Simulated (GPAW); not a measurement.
# KF (Pm-3m): changed settings of a GW run in GPAW

Aim: change inputs of a GW run on KF (Pm-3m) and see what moves.

Method: LDA and many-body steps on it, plane waves, in GPAW 26.7.0.

## (1) The structure

Symmetry: Pm-3m, No. 221, cubic system. Conventional cell: a = 3.259 Å, b = 3.259 Å, c = 3.259 Å, α = 90.00°, β = 90.00°, γ = 90.00°. Nearest to K lie 8 F at 2.82 Å. Nearest to F lie 8 K at 2.82 Å. Farther neighbours and most contacts between anions are not listed.

As a file:

```
K F
1.0
     3.25895    0.00000    0.00000
     0.00000    3.25895    0.00000
     0.00000    0.00000    3.25895
K F
1 1
Cartesian
  0.0000 0.0000 0.0000
  1.6295 1.6295 1.6295
```

The cell and positions are those that the Materials Project relaxed with its own functionals (PBE, PBE+U or r2SCAN), kept fixed. This is not the form that KF usually takes at ambient conditions.

## (2) Base

This step: GPAW 26.7.0; G0W0 on LDA, plane waves, PAW.

Now the one-shot GW correction: screening in the RPA, then the self-energy of the levels asked for.

run.py reads:

```python
import json
import numpy as np
from gpaw.mpi import world
from gpaw.response.g0w0 import G0W0

gw = G0W0('full.gpw',
    filename='gw',
    kpts=[0, 7],
    bands=(6, 10),
    ecut=75,
    nbands=51,
    integrate_gamma='WS',
    ppa=True)
gw.calculate()
res = {mode: {k: v for k, v in r.items() if k != 'sigma_eskwn'}
       for mode, r in gw.all_results.items()}

if world.rank == 0:
    with open('result.json', 'w') as f:
        json.dump(res, f, default=lambda x: x.tolist())
```

Command:

```console
mpirun -n 4 gpaw python run.py
```

Numbers of over 12 decimals in the logs are rounded to 6 here.

The log of the run:

```text
Using integrator: PointIntegrator
FrequencyGridDescriptor(from 0.000+0.000j to 0.000+27.211j eV, 2 points)
Nonperiodic BCs:  [False False False]
Using integrator: PointIntegrator
FrequencyGridDescriptor(from 0.000+0.000j to 0.000+27.211j eV, 2 points)
Nonperiodic BCs:  [False False False]
  ___  _ _ _
 |   || | | |
 | | || | | |
 |__ ||_____|
 |___|

BZ k-points: Symmetries present (total): 48

  [... matrices ...]
64 k-points: 4 x 4 x 4 Monkhorst-Pack grid + [1/8,1/8,1/8]
10 k-points in the irreducible part of the Brillouin zone
       k-points in crystal coordinates                weights
   0:     0.00000000    0.00000000    0.00000000          1/64
   1:     0.25000000    0.00000000    0.00000000          6/64
   2:     0.25000000    0.25000000    0.00000000         12/64
   3:     0.25000000    0.25000000    0.25000000          8/64
   4:     0.50000000    0.00000000    0.00000000          3/64
   5:     0.50000000    0.25000000    0.00000000         12/64
   6:     0.50000000    0.25000000    0.25000000         12/64
   7:     0.50000000    0.50000000    0.00000000          3/64
   8:     0.50000000    0.50000000    0.25000000          6/64
   9:     0.50000000    0.50000000    0.50000000          1/64

Distributing spins, k-points and bands (1 x 2 x 4) over 4 processes
Number of blocks: 1

Quasi particle states:
k-points (IBZ indices): [0, 7]
Band range: (6, 10)
  [... matrices ...]
Computational parameters:
Plane wave cut-off: 75 eV
Number of bands: 51
Coulomb cutoff: None
Broadening: 0.1 eV

fxc modes: GW
Kernel: RPA
Using Godby-Needs plasmon-pole approximation:
  Fitting energy: i*E0, E0 = 1.000 Hartree
Summing all q:

Calculating screened Coulomb potential
No Coulomb truncation
FrequencyGridDescriptor(from 0.000+0.000j to 0.000+27.211j eV, 2 points)
Removing empty qpoint cache files...

Calculating chi0 body with:
    Ground state adapter containing:
    Number of spins: 1
    Number of kpoints: 64
    Number of irreducible kpoints: 10
    Number of completely occupied states: 8
    Number of partially occupied states: 8
    Occupied states memory: 0.9765625 M / cpu

    Linear response parametrization:
    q_c: [0.0, 0.0, 0.0]
    Number of frequency points: 2
    Planewave cutoff: 75.0
    Number of bands: 51
    Number of planewaves: 57
    Broadening (eta): 1e-06
    comm.size: 4
    kncomm.size: 4
    blockcomm.size: 1

    Memory estimate of potentially large arrays:
        chi0_wGG: 0.099152 M / cpu
Integrating chi0 body.

Symmetries of q_c:
    Direct symmetries (Uq -> q): 48
    Indirect symmetries (TUq -> q): 0
In total 48 allowed symmetries.

  [... matrices ...]
10 groups of equivalent kpoints. 84.375% reduction.

Integral kind: response function
Integrating chi0 head and wings.

Symmetries of q_c:
    Direct symmetries (Uq -> q): 48
    Indirect symmetries (TUq -> q): 0
In total 48 allowed symmetries.

  [... matrices ...]
10 groups of equivalent kpoints. 84.375% reduction.

Integral kind: response function wings

Calculating chi0 body with:
    Ground state adapter containing:
    Number of spins: 1
    Number of kpoints: 64
    Number of irreducible kpoints: 10
    Number of completely occupied states: 8
    Number of partially occupied states: 8
    Occupied states memory: 0.9765625 M / cpu

    Linear response parametrization:
[... the further q-points ...]

Results:
f:      Occupation numbers
eps:     KS-eigenvalues [eV]
vxc:     KS vxc [eV]
exx:     Exact exchange [eV]
sigma:   Self-energies [eV]
dsigma:  Self-energy derivatives
Z:       Renormalization factors
qp:      QP-energies [eV]

k-point 0 (0): (0.000, 0.000, 0.000)                GW
band       f     eps     vxc     exx   sigma  dsigma       Z      qp
                                                                   GW
   6   1.000   0.172 -23.293 -30.664   4.981  -0.237   0.808  -1.759
   7   1.000   0.172 -23.293 -30.665   4.981  -0.237   0.808  -1.761
   8   0.000   6.140 -11.158  -6.051  -3.077  -0.123   0.891   7.949
   9   0.000   8.313 -11.299  -5.111  -3.053  -0.124   0.890  11.102

k-point 1 (7): (0.500, 0.500, 0.000)                GW
band       f     eps     vxc     exx   sigma  dsigma       Z      qp
                                                                   GW
   6   1.000  -0.407 -22.183 -29.555   4.829  -0.235   0.810  -2.466
   7   1.000   0.224 -23.379 -30.805   5.034  -0.238   0.808  -1.708
   8   0.000   8.487 -11.804  -5.797  -3.018  -0.125   0.889  11.144
   9   0.000   8.955 -11.423  -5.243  -3.170  -0.125   0.889  11.631
```

Elapsed: 7.3 s, on 4 MPI ranks of Arm Neoverse V2, shared host; peak memory 0.93 GiB.

Numbers from this step:

| Quantity | Value |
| --- | --- |
| G0W0 gap on the points computed | 9.657 eV |
| least direct G0W0 gap on the computed points | 9.709 eV |
| Z at the valence top | 0.8076 |
| Z at the conduction bottom | 0.8908 |
| starting gap on the mesh | 5.916 eV |
| k of the valence top | 0.5, 0.5, 0 |
| k of the conduction bottom | 0, 0, 0 |

The gap on the mesh goes from 5.92 eV to 9.66 eV, a correction of +3.74 eV.

## (3) Fit frequency of the plasmon pole

run.py, as its differences from that of step 2:

```diff
@@ -9,6 +9,7 @@
     bands=(6, 10),
-    ecut=75,
-    nbands=51,
+    ecut=100,
+    nbands=78,
     integrate_gamma='WS',
-    ppa=True)
+    ppa=True,
+    E0=50.0)
 gw.calculate()
```

Command:

```console
mpirun -n 4 gpaw python run.py
```

The log of the run:

```text
Using integrator: PointIntegrator
FrequencyGridDescriptor(from 0.000+0.000j to 0.000+50.000j eV, 2 points)
Nonperiodic BCs:  [False False False]
Using integrator: PointIntegrator
FrequencyGridDescriptor(from 0.000+0.000j to 0.000+50.000j eV, 2 points)
Nonperiodic BCs:  [False False False]
  ___  _ _ _
 |   || | | |
 | | || | | |
 |__ ||_____|
 |___|

BZ k-points: Symmetries present (total): 48

  [... matrices ...]
64 k-points: 4 x 4 x 4 Monkhorst-Pack grid + [1/8,1/8,1/8]
10 k-points in the irreducible part of the Brillouin zone
       k-points in crystal coordinates                weights
   0:     0.00000000    0.00000000    0.00000000          1/64
   1:     0.25000000    0.00000000    0.00000000          6/64
   2:     0.25000000    0.25000000    0.00000000         12/64
[...]
8:     0.50000000    0.50000000    0.25000000          6/64
   9:     0.50000000    0.50000000    0.50000000          1/64

Distributing spins, k-points and bands (1 x 2 x 4) over 4 processes
Number of blocks: 1

Quasi particle states:
k-points (IBZ indices): [0, 7]
Band range: (6, 10)
  [... matrices ...]
Computational parameters:
Plane wave cut-off: 100 eV
Number of bands: 78
Coulomb cutoff: None
Broadening: 0.1 eV

fxc modes: GW
Kernel: RPA
Using Godby-Needs plasmon-pole approximation:
  Fitting energy: i*E0, E0 = 1.837 Hartree
Summing all q:

Calculating screened Coulomb potential
No Coulomb truncation
FrequencyGridDescriptor(from 0.000+0.000j to 0.000+50.000j eV, 2 points)
Removing empty qpoint cache files...

Calculating chi0 body with:
    Ground state adapter containing:
    Number of spins: 1
    Number of kpoints: 64
    Number of irreducible kpoints: 10
    Number of completely occupied states: 8
    Number of partially occupied states: 8
[...]
Number of frequency points: 2
    Planewave cutoff: 100.0
    Number of bands: 78
    Number of planewaves: 81
    Broadening (eta): 1e-06
    comm.size: 4
    kncomm.size: 4
    blockcomm.size: 1

    Memory estimate of potentially large arrays:
        chi0_wGG: 0.200226 M / cpu
Integrating chi0 body.

Symmetries of q_c:
    Direct symmetries (Uq -> q): 48
    Indirect symmetries (TUq -> q): 0
In total 48 allowed symmetries.

  [... matrices ...]
10 groups of equivalent kpoints. 84.375% reduction.

Integral kind: response function
Integrating chi0 head and wings.

Symmetries of q_c:
    Direct symmetries (Uq -> q): 48
    Indirect symmetries (TUq -> q): 0
In total 48 allowed symmetries.

  [... matrices ...]
10 groups of equivalent kpoints. 84.375% reduction.

Integral kind: response function wings

Calculating chi0 body with:
    Ground state adapter containing:
    Number of spins: 1
    Number of kpoints: 64
    Number of irreducible kpoints: 10
    Number of completely occupied states: 8
    Number of partially occupied states: 8
    Occupied states memory: 0.9765625 M / cpu

    Linear response parametrization:
[... the further q-points ...]

Results:
f:      Occupation numbers
eps:     KS-eigenvalues [eV]
vxc:     KS vxc [eV]
exx:     Exact exchange [eV]
sigma:   Self-energies [eV]
dsigma:  Self-energy derivatives
Z:       Renormalization factors
qp:      QP-energies [eV]

k-point 0 (0): (0.000, 0.000, 0.000)                GW
band       f     eps     vxc     exx   sigma  dsigma       Z      qp
                                                                   GW
   6   1.000   0.172 -23.293 -30.664   4.976  -0.245   0.803  -1.750
   7   1.000   0.172 -23.293 -30.665   4.976  -0.245   0.803  -1.752
   8   0.000   6.140 -11.158  -6.051  -3.167  -0.116   0.896   7.880
[...]
k-point 1 (7): (0.500, 0.500, 0.000)                GW
band       f     eps     vxc     exx   sigma  dsigma       Z      qp
                                                                   GW
[...]
8   0.000   8.487 -11.804  -5.797  -3.183  -0.116   0.896  11.019
   9   0.000   8.955 -11.423  -5.243  -3.326  -0.114   0.898  11.519
```

Run time: 9.9 s. Hardware: 4 MPI ranks; peak memory 0.95 GiB.

This step gave:

```
G0W0 gap on the points computed              : 9.576 eV
least direct G0W0 gap on the computed points : 9.630 eV
Z at the valence top                         : 0.8021
Z at the conduction bottom                   : 0.8964
starting gap on the mesh                     : 5.916 eV
k of the valence top                         : 0.5, 0.5, 0
k of the conduction bottom                   : 0, 0, 0
```

Against G0W0 in GPAW (4×4×4 mesh, 51 bands, screening to 75 eV, Godby-Needs plasmon pole), the gap moves by −0.081 eV.

## (4) Bands and relbands together

run.py, as its differences from that of step 3:

```diff
@@ -13,3 +13,3 @@
     ppa=True,
-    E0=50.0)
+    relbands=(-1, 1))
 gw.calculate()
```

Command:

```console
mpirun -n 4 gpaw python run.py
```

The log of the run:

```text
Using integrator: PointIntegrator
FrequencyGridDescriptor(from 0.000+0.000j to 0.000+27.211j eV, 2 points)
Nonperiodic BCs:  [False False False]
Using integrator: PointIntegrator
FrequencyGridDescriptor(from 0.000+0.000j to 0.000+27.211j eV, 2 points)
Nonperiodic BCs:  [False False False]

--- the script ended with ---
ValueError: Use bands or relbands!
```

Run time: 12 s. Hardware: 4 MPI ranks; peak memory 0.54 GiB.

The run stopped with an error after 12 s.

The program's words: ValueError: Use bands or relbands!

The fault put into this input: bands and relbands together.

## (5) The runs together

Times are wall times on 4 MPI ranks of Arm Neoverse V2, shared host, good to a factor of about two.

```csv
run,mesh,bands,screening cutoff (eV),DFT gap (eV),gap on the mesh (eV),direct (eV),time
base,4×4×4,51,75,5.916,9.657,9.709,7.3 s
fit frequency of the plasmon pole,4×4×4,78,100,5.916,9.576,9.630,9.9 s
```

## (6) What came out

```json
{
  "base": "9.657 eV",
  "fit frequency of the plasmon pole": "9.576 eV",
  "known limits": "not at the basis limit; coarse k mesh"
}
```

**Reading.** Fit frequency of the plasmon pole: −0.081 eV against base (keys changed: ecut_chi, nbands and E0; the shift is their joint effect). Bands and cutoff are finite, so the gap is not at the basis limit. The miss can reach some tenths of an eV and take either sign; the mesh is an error of its own. These stock PAW sets were not made for GW. In the G0W0 runs levels were corrected at 2 k points alone, so a gap called «on the mesh» is the least over those, and an edge elsewhere would be missed. The 4×4×4 mesh is coarse for this cell, which bears on the long-range parts of exchange and screening.

[Paths, hosts, dates, memory and timing lines, banners, echoed tables and standing remarks are left out of the program output.]

[Logs are printed without paths, hosts, clocks, repeated set-up lines and the standing remarks that a program may print on its own settings, such as how far it seeks lower states.]

[Runs of the session that timed out or met a known fault of the program may be left out.]

[Hosts, paths, dates, database ids (printed as entryN), source tags and the programs' standing remarks are cut or masked in the printed files.]
